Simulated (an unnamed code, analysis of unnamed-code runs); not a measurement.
# A hop of S in Al2HgS4 (Fd-3m), charge +2, part 3 of 3

Wanted: path and barrier of a jump of S in Al2HgS4 (Fd-3m) at charge +2. The case: V_S hop (3.2 Å), in a cell of 56 host atoms with 1 S taken out.

unnamed code; plane-wave PAW DFT, PBEsol; nudged elastic band between two relaxed defect structures at fixed charge in a uniform background.

So far, barrier forward (eV): step 4 (nudged elastic band, charge +2) 1.30.

### Step 5. Saddle search from image 3

A minimum-mode search from an image of the band needs no end points, and checks the top by another method.

This step: plane-wave PAW DFT, PBEsol; minimum-mode saddle search in a defect supercell, started from an image of the band.

File qp2.saddle/input.yaml:

```yaml
crystal:
  lattice:
    - [10.26848265, 0.0, 0.0]
    - [0.0, 10.26848265, 0.0]
    - [0.0, 0.0, 10.26848265]
  atoms:
    - { symbol: Al, position: [0.12502084, 0.37723031, 0.37123168] }
    - { symbol: Al, position: [0.12501938, 0.87132583, 0.87713345] }
    - { symbol: Al, position: [0.63070162, 0.37245255, 0.87235513] }
    - { symbol: Al, position: [0.62125162, 0.8977835, 0.39769077] }
    - { symbol: Al, position: [0.37029406, 0.1326049, 0.38617066] }
    - { symbol: Al, position: [0.37029375, 0.61401664, 0.86758257] }
    - { symbol: Al, position: [0.88162603, 0.12452432, 0.87566236] }
    - { symbol: Al, position: [0.90302729, 0.63050712, 0.36968169] }
    - { symbol: Al, position: [0.37029416, 0.36768221, 0.11391715] }
    - { symbol: Al, position: [0.37029466, 0.88627006, 0.63250576] }
    - { symbol: Al, position: [0.88162888, 0.37576047, 0.6244265] }
    - { symbol: Al, position: [0.90303267, 0.86978012, 0.13040859] }
    - { symbol: Al, position: [0.12502032, 0.12305332, 0.12886104] }
    - { symbol: Al, position: [0.12502137, 0.62895526, 0.62295688] }
    - { symbol: Al, position: [0.6307, 0.12783313, 0.62773556] }
    - { symbol: Al, position: [0.62125255, 0.60249719, 0.10240452] }
    - { symbol: Hg, position: [0.23726914, 0.25013908, 0.75004966] }
    - { symbol: Hg, position: [0.28113727, 0.75013776, 0.25004947] }
    - { symbol: Hg, position: [0.76167005, 0.25014418, 0.25004677] }
    - { symbol: Hg, position: [0.76166961, 0.7501405, 0.75004338] }
    - { symbol: Hg, position: [0.00064205, -0.00350108, 0.49640535] }
    - { symbol: Hg, position: [0.00064157, 0.50378254, 0.00369019] }
    - { symbol: Hg, position: [0.4758836, 0.02501013, -0.02482269] }
    - { symbol: Hg, position: [0.47588293, 0.47526661, 0.52491963] }
    - { symbol: S, position: [0.39562013, 0.11975533, 0.61965685] }
    - { symbol: S, position: [0.37584388, 0.59411647, 0.09401943] }
    - { symbol: S, position: [0.88999518, 0.10195929, 0.11326203] }
    - { symbol: S, position: [0.88999721, 0.61335684, 0.60186083] }
    - { symbol: S, position: [0.11222641, 0.39318118, 0.60700638] }
    - { symbol: S, position: [0.12539011, 0.88644824, 0.1137387] }
    - { symbol: S, position: [0.61039737, 0.37907461, 0.10928965] }
    - { symbol: S, position: [0.61039717, 0.8908981, 0.62111328] }
    - { symbol: S, position: [0.11222395, 0.10710089, 0.89308617] }
    - { symbol: S, position: [0.12538506, 0.61383491, 0.3863523] }
    - { symbol: S, position: [0.61039872, 0.12120709, 0.39080193] }
    - { symbol: S, position: [0.61039882, 0.60938558, 0.87898075] }
    - { symbol: S, position: [0.3956206, 0.38053093, 0.88043238] }
    - { symbol: S, position: [0.37584284, 0.90616801, 0.40607158] }
    - { symbol: S, position: [0.88999743, 0.39832663, 0.38683063] }
    - { symbol: S, position: [0.88999509, 0.88692518, 0.89822825] }
    - { symbol: S, position: [0.35998106, 0.13709196, 0.14517818] }
    - { symbol: S, position: [0.35998094, 0.6452731, 0.63699259] }
    - { symbol: S, position: [0.86416465, 0.13991112, 0.63981424] }
    - { symbol: S, position: [0.85310416, 0.64011293, 0.14001354] }
    - { symbol: S, position: [0.13660132, 0.35579586, 0.13672601] }
    - { symbol: S, position: [0.13660118, 0.86346143, 0.6443911] }
    - { symbol: S, position: [0.64744089, 0.36216113, 0.63802645] }
    - { symbol: S, position: [0.57258924, 0.75012719, 0.2500609] }
    - { symbol: S, position: [0.13660022, 0.14448863, 0.3633661] }
    - { symbol: S, position: [0.13659962, 0.63682062, 0.85569933] }
    - { symbol: S, position: [0.64743915, 0.13812296, 0.86206502] }
    - { symbol: S, position: [0.35998056, 0.36319444, 0.35491335] }
    - { symbol: S, position: [0.35998133, 0.85500933, 0.86309601] }
    - { symbol: S, position: [0.86416523, 0.36037316, 0.86027617] }
    - { symbol: S, position: [0.8531046, 0.86017468, 0.36007529] }
total_charge: 2
basis:
  ecutwfc: 420
  xc_grid: 2
hamiltonian:
  xc: pbesol
kpoints:
  mp_grid: { grid: [1, 1, 1] }
scf:
  occupations: { method: fixed }
  max_iter: 80
output:
  forces: true
saddle:
  mode_guess:
    - [-0.004, 0.0043, 0.0022]
    - [0.0037, -0.0022, -0.0043]
[... 1 atom line left out ...]
    - [-0.0002, -0.043, 0.0431]
[... 3 atom lines left out ...]
    - [-0.0826, 0.0074, -0.0074]
[... 3 atom lines left out ...]
    - [0.0826, 0.0075, -0.0074]
[... 3 atom lines left out ...]
    - [-0.0002, -0.0431, 0.043]
[... 1 atom line left out ...]
    - [0.0001, -0.0506, 0.0506]
[... 7 atom lines left out ...]
    - [-0.0003, 0.0263, -0.0265]
[... 4 atom lines left out ...]
    - [0.0006, -0.0321, -0.0087]
[... 4 atom lines left out ...]
    - [-0.0009, 0.0087, 0.032]
[... 1 atom line left out ...]
    - [-0.0003, 0.0265, -0.0263]
[... 5 atom lines left out ...]
    - [-0.0002, 0.0235, -0.0235]
[... 3 atom lines left out ...]
    - [-0.0008, -0.6815, 0.6815]
[... 6 atom lines left out ...]
    - [-0.0002, 0.0235, -0.0235]
  f_tol: 0.03
  max_steps: 40
  order_check: false
```

On the command line:

```bash
dft run input.yaml --threads 4 --pin off --max-ram 7536MiB --backend cpu --events-out ev --progress --plain --runs-dir out
```

Numbers of over 12 decimals in the logs are rounded to 6 here.

Log:

```text
[...]
Warning: saddle: disabling space-group detection — the unstable mode generally breaks the start geometry's symmetry, and a symmetrised force would hide it, so no spatial operation reduces the k-mesh or symmetrises the density; [...]
[...]
saddle search: every force call converges dr2 to 1.0e-10 eV
Crystal: 55 atoms, lattice volume = 1082.727 Å³
Basis set: ecut = 420 eV, 21247 PW (Γ), exchange–correlation on 144×144×144 points (8 copies of the dense FFT grid, shifted against one another)
Bands: 251, of which v1, the nominal top of the filled ones, is band 196 counted from 1 (195 counted from 0)
Symmetry: 1 space group operations
k-points: 1
[...]
SCF iter   1: F=—  HF=-145229.013432 eV  |F-HF|=—  |Δ(HF+E_count)|=         —  Δρ=1.21e-2  dr2=3.33e0  ethr=1.77e-3  ⟨swp⟩=5.0  Hψ=775  notcnv=0  defer=53
[...]
- { symbol: S, position: [0.375841, 0.593888, 0.093792] }
    - { symbol: S, position: [0.889839, 0.102092, 0.113145] }
    - { symbol: S, position: [0.889839, 0.613240, 0.601996] }
    - { symbol: S, position: [0.112150, 0.393075, 0.607112] }
    - { symbol: S, position: [0.125617, 0.886376, 0.113812] }
    - { symbol: S, position: [0.610450, 0.379076, 0.109211] }
    - { symbol: S, position: [0.610450, 0.890976, 0.621112] }
[...]
- { symbol: S, position: [0.359878, 0.363183, 0.354867] }
    - { symbol: S, position: [0.359878, 0.854963, 0.863087] }
    - { symbol: S, position: [0.864250, 0.360577, 0.860482] }
    - { symbol: S, position: [0.853085, 0.859900, 0.359804] }
  unstable mode:
  mode_guess:
    - [-0.00416781, 0.01466836, -0.00864097]
    - [0.00416286, 0.00870111, -0.01450244]
    - [0.00006461, 0.00860039, -0.00839588]
    - [-0.00063266, -0.02560314, 0.02525412]
    - [-0.00573304, 0.02404412, -0.00065478]
[...]
- [0.00324132, 0.01827169, -0.01107054]
    - [-0.00338498, 0.01103982, -0.01831173]
    - [0.00003521, 0.00843754, -0.00846390]
    - [-0.00016943, 0.03080951, -0.03093995]
[key lines of the parts left out:]
SCF converged after 8 iterations
Free energy (F): -145228.092843 eV
Fermi energy:    7.175561 eV
```

The job ended after 1.7 min (4 threads of Intel Xeon 6975P-C (Granite Rapids), shared host; peak memory 1.2 GiB).

Read from the output:

- free energy: -145228.0928 eV
- barrier forward: 1.297 eV
- barrier of band: 1.298 eV

This gives 1.297 eV against the band's 1.298 eV: both methods end at the same energy.

### Step 6. Results

| Item | Value |
| --- | --- |
| barrier forward | 1.30 eV |
| barrier backward | 1.30 eV |
| end less start | 0.00 eV |
| hop length | 2.93 Å |
| band iterations, as the log counts them | 12 |
| saddle search from image 3 | 1.30 eV |

The top of the band lies 1.30 eV above the start and 1.30 eV above the end, which are alike in energy and neighbours. With an assumed prefactor of 1e13 per second it gives one hop a second along this one path at about 500 K; whether such hops link up through the crystal wasn't checked. At the top S48 stands 2.20 Å from its nearest Al, 0.20 Å closer than at the start. No image-charge correction is applied; it largely cancels along a path if the charge stays localised alike. Limits: sampling at the zone centre alone can move energies of charged and open-shell states by tenths of an eV or more in cells of this size; spin–orbit coupling, which can matter with heavy atoms, is left out.

[Logs are printed without paths, hosts, clocks, repeated set-up lines and the standing remarks that a program may print on its own settings, such as how far it seeks lower states.]

[Hosts, paths, dates, database ids (printed as entryN), source tags and the programs' standing remarks are cut or masked in the printed files.]
